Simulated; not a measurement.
Rows from a G0W0 calculation on AlAs (F-43m) (G0W0 on PBE, plane waves, PAW; PAW set soft_1; 6×6×6 mesh, 102 empty bands, screening to 300 eV, PAW set soft_1 files), in eV. Spin-orbit coupling is left out.

| row | Σx | Σc | Vxc | Z |
| --- | --- | --- | --- | --- |
| A | -6.53 | -3.65 | -10.31 | 0.79 |
| B | -6.68 | -4.28 | -11.21 | 0.76 |
| C | -15.76 | 1.23 | -13.94 | 0.77 |
| D | -9.66 | -3.81 | -13.88 | 0.78 |
| E | -15.36 | 2.05 | -12.62 | 0.75 |
| F | -5.52 | -3.58 | -9.13 | 0.79 |

Question: Which rows are filled states and which are empty ones, and how can one tell?

Filled: C and E. Empty: A, B, D and F. The sign of Σc tells: for a filled state bare exchange, which holds its interaction with itself, lies below Vxc (Σx − Vxc is -1.8 eV or lower here) and screening gives part back as a positive Σc. For an empty state Σx lies above Vxc (+3.6 eV or more) and the Coulomb hole leaves Σc negative.

Run time: 18 s on 1 × NVIDIA H100 80GB HBM3 (shared by up to 6 runs) with 3 threads of AMD EPYC 7R13 (Zen 3), shared host (G0W0, PBE, AlAs, 2 atoms, k-mesh 6×6×6, cutoff 420 eV, 102 empty bands, screening cutoff 300 eV, contour deformation).

[Runs of the session that timed out or met a known fault of the program may be left out.]

[Cells called generated may have been cut or substituted from an entry of the Crystallography Open Database or the Materials Project.]

[Hosts, paths, dates, database ids (printed as entryN), source tags and the programs' standing remarks are cut or masked in the printed files.]
